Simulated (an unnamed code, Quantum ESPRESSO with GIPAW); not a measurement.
**MgSe: NMR parameters from first principles**

Wanted: NMR shieldings for each site of MgSe.

Main program and level: Quantum ESPRESSO with GIPAW 8.0dev (patched build); DFT, PBE, plane-wave PAW (pslibrary 1.0.0 recipes), scalar-relativistic, GIPAW; a patched development version of the program.

**1. The starting structure**

It takes space group F-43m (No. 216, cubic). Conventional cell: a = 5.938 Å, b = 5.938 Å, c = 5.938 Å, α = 90.00°, β = 90.00°, γ = 90.00°. Nearest to Se lie 4 Mg at 2.57 Å. Mg has 4 Se at 2.57 Å nearest. Farther neighbours and most contacts between anions are not listed.

The cell is a computed entry of the Materials Project; it need not be the form that is stable at ambient conditions.

A relaxation of the atoms beforehand (unnamed code) moved none by more than 0.003 Å.

**2. The SCF step**

First the ground state. The response equations take the occupied wavefunctions as exact, so conv_thr is set much tighter than for an energy. No empty states are asked for: the response is solved without them. The mesh has a spacing of 0.27 Å⁻¹ at most. The PAW files were made with ld1.x from the pslibrary 1.0.0 recipes, with GIPAW reconstruction switched on.

Contents of scf.in:

```
&control
  calculation = 'scf'
  prefix = 'x'
  outdir = './tmp/'
  pseudo_dir = './'
/
&system
  ibrav = 0
  nat = 2
  ntyp = 2
  ecutwfc = 65
  ecutrho = 390
  nbnd = 8
/
&electrons
  conv_thr = 1.0d-10
  mixing_beta = 0.7
  electron_maxstep = 100
/
ATOMIC_SPECIES
  Se 78.971 Se.pbe-n-kjpaw_psl.1.0.0-gipaw.UPF
  Mg 24.305 Mg.pbe-spnl-kjpaw_psl.1.0.0-gipaw.UPF
CELL_PARAMETERS angstrom
  0.00000000 2.96892769 2.96892769
  2.96892769 0.00000000 2.96892769
  2.96892769 2.96892769 0.00000000
ATOMIC_POSITIONS crystal
  Se 0.75000000 0.75000000 0.75000000
  Mg 0.00000000 0.00000000 0.00000000
K_POINTS automatic
  7 7 7 0 0 0
```

Command:

```console
$ mpirun -np 2 pw.x -nk 2 -in scf.in > scf.out
```

Log:

```text
using ibrav=0 with symmetry is DISCOURAGED, use correct ibrav instead

     bravais-lattice index     =            0
     lattice parameter (alat)  =       7.9344  a.u.
     unit-cell volume          =     353.2039 (a.u.)^3
     number of atoms/cell      =            2
     number of atomic types    =            2
     number of electrons       =        16.00
     number of Kohn-Sham states=            8
     kinetic-energy cutoff     =      65.0000  Ry
     charge density cutoff     =     390.0000  Ry
     scf convergence threshold =      1.0E-10
     mixing beta               =       0.7000
     number of iterations used =            8  plain     mixing
     Exchange-correlation= SLA-PW-PBX-PBC
                           (   1   4   3   4   0   0   0)
[...]
Se                6.00    78.97100     Se( 1.00)
     Mg               10.00    24.30500     Mg( 1.00)

     24 Sym. Ops. (no inversion) found
[...]
number of k points=    20
[...]
Dense  grid:    45863 G-vectors     FFT dimensions: (  50,  50,  50)

     Smooth grid:    25101 G-vectors     FFT dimensions: (  45,  45,  45)

     Check: negative core charge=   -0.000010

     Initial potential from superposition of free atoms

     starting charge      15.9990, renormalised to      16.0000
     Starting wfcs are    9 randomized atomic wfcs

     Self-consistent Calculation

     iteration #  1     ecut=    65.00 Ry     beta= 0.70
     Davidson diagonalization with overlap
     ethr =  1.00E-02,  avg # of iterations =  2.0

     Threshold (ethr) on eigenvalues was too large:
     Diagonalizing with lowered threshold

     Davidson diagonalization with overlap
     ethr =  6.64E-04,  avg # of iterations =  1.7

     total energy              =    -330.86664473 Ry
     estimated scf accuracy    <       0.10001069 Ry

     iteration #  2     ecut=    65.00 Ry     beta= 0.70
     Davidson diagonalization with overlap
     ethr =  6.25E-04,  avg # of iterations =  3.8

     total energy              =    -330.89709594 Ry
     estimated scf accuracy    <       0.02072682 Ry

     iteration #  3     ecut=    65.00 Ry     beta= 0.70
[...]
total energy              =    -330.90065612 Ry
     estimated scf accuracy    <       0.00043517 Ry

[...]
total energy              =    -330.90091152 Ry
[...]
iteration # 11     ecut=    65.00 Ry     beta= 0.70
     Davidson diagonalization with overlap
     ethr =  4.22E-12,  avg # of iterations =  1.1

     total energy              =    -330.90091152 Ry
     estimated scf accuracy    <          3.0E-10 Ry

     iteration # 12     ecut=    65.00 Ry     beta= 0.70
     Davidson diagonalization with overlap
     ethr =  1.87E-12,  avg # of iterations =  2.0

     End of self-consistent calculation
     [one-electron energies left out]

!    total energy              =    -330.90091152 Ry
     total all-electron energy =     -5261.032976 Ry
     estimated scf accuracy    <          1.1E-11 Ry

     The total energy is the sum of the following terms:
     one-electron contribution =    -118.16498091 Ry
     hartree contribution      =      59.91405232 Ry
     xc contribution           =     -24.09927373 Ry
     ewald contribution        =     -64.14567883 Ry
     one-center paw contrib.   =    -184.40503037 Ry

     convergence has been achieved in  12 iterations
[...]
JOB DONE.
```

Wall time 8.8 s (2 MPI ranks of Arm Neoverse V2, shared host); peak memory 0.16 GiB; 18 s of CPU time.

It converged in 12 cycles to an estimated accuracy of 1e-11 Ry, on 20 irreducible k-points.

**3. Shieldings**

A uniform field breaks periodicity, so gipaw.x applies it as a wave of small q and takes the limit. It solves for the first-order states, builds the induced current and gets the field at each nucleus by Biot–Savart; the PAW spheres add what the smooth waves miss near the nuclei. pawproj makes the reconstruction use the PAW data sets' own projectors.

Contents of nmr.in:

```
&inputgipaw
  job = 'nmr'
  prefix = 'x'
  tmp_dir = './tmp/'
  restart_mode = 'from_scratch'
  verbosity = 'low'
  q_gipaw = 0.01
  spline_ps = .true.
  conv_threshold = 1.0d-14
  use_nmr_macroscopic_shape = .true.
  pawproj(1) = .true.
  pawproj(2) = .true.
/
```

Command:

```console
$ mpirun -np 2 gipaw.x -nk 2 -in nmr.in > nmr.out
```

Log:

```text
[banner, memory and clock lines left out]
[a note of our patched build left out]

     Parallelizing q-star over 1 images

     IMPORTANT: XC functional enforced from input :
     Exchange-correlation= PBE
                           (   1   4   3   4   0   0   0)
     Any further DFT definition will be discarded
     Please, verify this is what you really want

     Check: negative core charge=   -0.000010
[...]
projs nearly linearly dependent: l=0  n1,n2= 1, 2  s=  0.99221778
[...]
alpha_pv=    148.7137 eV

     spline_ps is .false., expect some extrapolation errors

     q-space interpolation up to    78.00 Rydberg

     GIPAW job: nmr
     NMR macroscopic correction: yes
             0.6667          0.0000          0.0000
             0.0000          0.6667          0.0000
             0.0000          0.0000          0.6667
[...]
Computing the magnetic susceptibility     isolve=0    ethr=  0.1000E-13
     Starting from scratch
     k-point #    1 of    10      pool #  1    cpu time:       0.9
[...]
cdiaghg: 3 of 27 basis vectors are nearly dependent and left out; further cases are not reported
     cdiaghg: 2 of 28 basis vectors are nearly dependent and left out; further cases are not reported
     cdiaghg: 2 of 28 basis vectors are nearly dependent and left out; further cases are not reported
[...]
End of magnetic susceptibility calculation

     f-sum rule (1st term):
           -13.1637          0.0000          0.0000
            -0.0000        -13.1637          0.0000
             0.0000          0.0000        -13.1637

     f-sum rule (2nd term):
            -0.2094         -0.0000         -0.0000
            -0.0000         -0.2094          0.0000
            -0.0000          0.0000         -0.2094

     f-sum rule (should be   -13.3618):
           -13.3731          0.0000          0.0000
            -0.0000        -13.3731          0.0000
             0.0000          0.0000        -13.3731

[... susceptibilities left out ...]
     Contributions to the NMR chemical shifts: -------------------------------

     Macroscopic shape contribution in ppm:                   10.98
            10.9815          0.0000          0.0000
             0.0000         10.9815         -0.0000
             0.0000         -0.0000         10.9815

     Core contribution in ppm:

     Atom  1  Se  pos: (  1.060660  1.060660  1.060660)  core sigma:        2991.47
     Atom  2  Mg  pos: (  0.000000  0.000000  0.000000)  core sigma:         412.82

     Bare contribution in ppm:

     Atom  1  Se  pos: (  1.060660  1.060660  1.060660)  bare sigma:          46.76
[...]
Atom  2  Mg  pos: (  0.000000  0.000000  0.000000)  bare sigma:          91.70
[...]
Diamagnetic contribution in ppm:

     Atom  1  Se  pos: (  1.060660  1.060660  1.060660)  dia sigma:         -12.38
[...]
Atom  2  Mg  pos: (  0.000000  0.000000  0.000000)  dia sigma:         167.77
[...]
Paramagnetic contribution in ppm:

     Atom  1  Se  pos: (  1.060660  1.060660  1.060660)  para sigma:       -1351.52
[...]
Atom  2  Mg  pos: (  0.000000  0.000000  0.000000)  para sigma:         162.21
[...]
Paramagnetic US occ-occ contribution in ppm:

     Atom  1  Se  pos: (  1.060660  1.060660  1.060660)  para_oo sigma:          -7.18
[...]
Atom  2  Mg  pos: (  0.000000  0.000000  0.000000)  para_oo sigma:          -0.53
[...]
Paramagnetic US L_R Q_R contribution in ppm:

     Atom  1  Se  pos: (  1.060660  1.060660  1.060660)  para_lq sigma:         416.60
[...]
Atom  2  Mg  pos: (  0.000000  0.000000  0.000000)  para_lq sigma:        -356.87
[...]
Total NMR chemical shifts in ppm: ---------------------------------------
     (adopting the Simpson convention for anisotropy and asymmetry)-----------

     Atom  1  Se  pos: (  1.060660  1.060660  1.060660)  Total sigma:        2094.73
          2094.7326          0.0000          0.0000
             0.0000       2094.7326          0.0000
             0.0000          0.0000       2094.7326

     Se      1    anisotropy:      0.00    eta:    0.0000
[...]
Atom  2  Mg  pos: (  0.000000  0.000000  0.000000)  Total sigma:         488.08
           488.0751         -0.0000         -0.0000
             0.0000        488.0751         -0.0000
            -0.0000         -0.0000        488.0751

     Mg      2    anisotropy:      0.00    eta:    0.0000
[...]
```

Run time: 2 min. Hardware: 2 MPI ranks; peak memory 0.17 GiB.

The f-sum rule is met to 0.011 of 13.4 (0.08 %). Converged shieldings require that this miss be small, but a small miss does not prove them.

From the symmetric part of each tensor, with principal values σ11 ≤ σ22 ≤ σ33: σ_iso is their mean, the span is σ33 − σ11 and the skew 3(σ_iso − σ22)/span. (gipaw.x prints an anisotropy in another convention.)

```csv
site,atom no.,atoms in cell,σ_iso (ppm),span (ppm),skew
Se,1,1,2083.7,0.0,-
Mg,2,1,477.1,0.0,-
```

The printed totals hold a macroscopic shape term of 11.0 ppm, which is taken off the shieldings here and below (some reference lines add a sphere's term back, as they say). It is the term of a spherical sample, from the valence susceptibility, a rough estimate, since the susceptibility converges slowly and lacks part of the PAW terms. Differences within the crystal don't depend on it, but shieldings of different compounds can't be compared to better than a few ppm without it.

Se and Mg sit on cubic site symmetry, where the tensor must be isotropic.

How the isotropic values are made up (ppm). The core part is that of the free atom's core; bare is the current of the smooth valence states; the last two are what the PAW spheres add to the diamagnetic and the paramagnetic current:

```csv
site,core,bare,"reconstruction, dia","reconstruction, para"
Se,2991.5,46.8,-12.4,-942.1
Mg,412.8,91.7,167.8,-195.2
```

The quadrupolar nuclei (25Mg) sit on sites where the field gradient vanishes by symmetry, so they have no quadrupolar coupling.

**4. From shieldings to shifts**

Covalently bonded atoms count as neighbours within 1.18 times the sum of their radii. Otherwise a cation's neighbours lie within 1.2 times its shortest bond (1.3 for large cations, each anion's radius taken off where they differ), and an anion's are the cations that count it.

```csv
site,atom no.,atoms in cell,surroundings,bonds (Å),σ_iso (ppm)
Se,1,1,bound to Mg4,2.571,2083.7
Mg,2,1,MgSe4,2.571,477.1
```

**5. Other settings and structures**

Each row names what was changed: another functional shows how far the paramagnetic term hangs on the exchange-correlation form; another mesh tests the sampling of the zone; another file of one element tests how much hangs on the way the file is built; another cutoff tests the basis.

Changes of σ_iso (ppm) against the run above (PBE, cutoffs 65 and 390 Ry, mesh 7×7×7, 4.3 min). Times are CPU times of pw.x and gipaw.x together, on 2 MPI ranks of Arm Neoverse V2, shared host; on a shared host they are rough. A run is marked as doubtful where the f-sum miss passes 0.015 electrons, or that much for each three atoms in larger cells (with Tl, Pb, Hg, Bi or Sn a third of that, or a mesh spacing over 0.26 Å⁻¹), or where the susceptibility is unphysically large.

```csv
run,CPU time,f-sum miss,Se,Mg
revPBE,4.2 min,0.0095,+54.9,+7.0
mesh 5×5×5 (marked),2.1 min,0.10,-182.2,-7.7
"file Mg.pbe-spn-kjpaw, cutoffs 110 and 660 Ry",12 min,0.011,-0.2,-5.9
cutoffs 50 and 390 Ry (coarse on purpose),2.1 min,0.0058,-1.5,+1.1
```

The largest move is -182.2 ppm, on Se, from mesh 5×5×5.

**6. Summary of results**

```yaml
77se_shielding_without_shape_term: 2083.7 ppm
25mg_shielding_without_shape_term: 477.1 ppm
```

In words: 77Se has one site (bound to Mg4), with isotropic shielding 2083.7 ppm (shape term left out). A shift needs a reference, δ = σ_ref − σ, fixed on measured compounds; for 77Se of this kind at this level too few were at hand, or they scattered too widely about a line, so none is given. A finer mesh and a higher cutoff were not carried through on these files. The cheaper run with cutoffs 50 and 390 Ry takes about 50 % of the time and is off by 1.5 ppm on Se. The largest change with the functional is 54.9 ppm in absolute shielding; part of that drops out once each functional has its own reference line. This build of gipaw.x prints that it is not audited and that its numbers are no references by themselves. It also reports spline_ps as false although the input sets it; why was not traced.

[Banner, clock, file and message-heading lines were taken out of the pw.x and gipaw.x logs.]

[Logs are printed without paths, hosts, clocks, repeated set-up lines and the standing remarks that a program may print on its own settings, such as how far it seeks lower states.]

[Hosts, paths, dates, database ids (printed as entryN), source tags and the programs' standing remarks are cut or masked in the printed files.]

[Where no reference line passes its bar on scatter, no shift is given, so a measured shift of this compound may stand uncompared.]
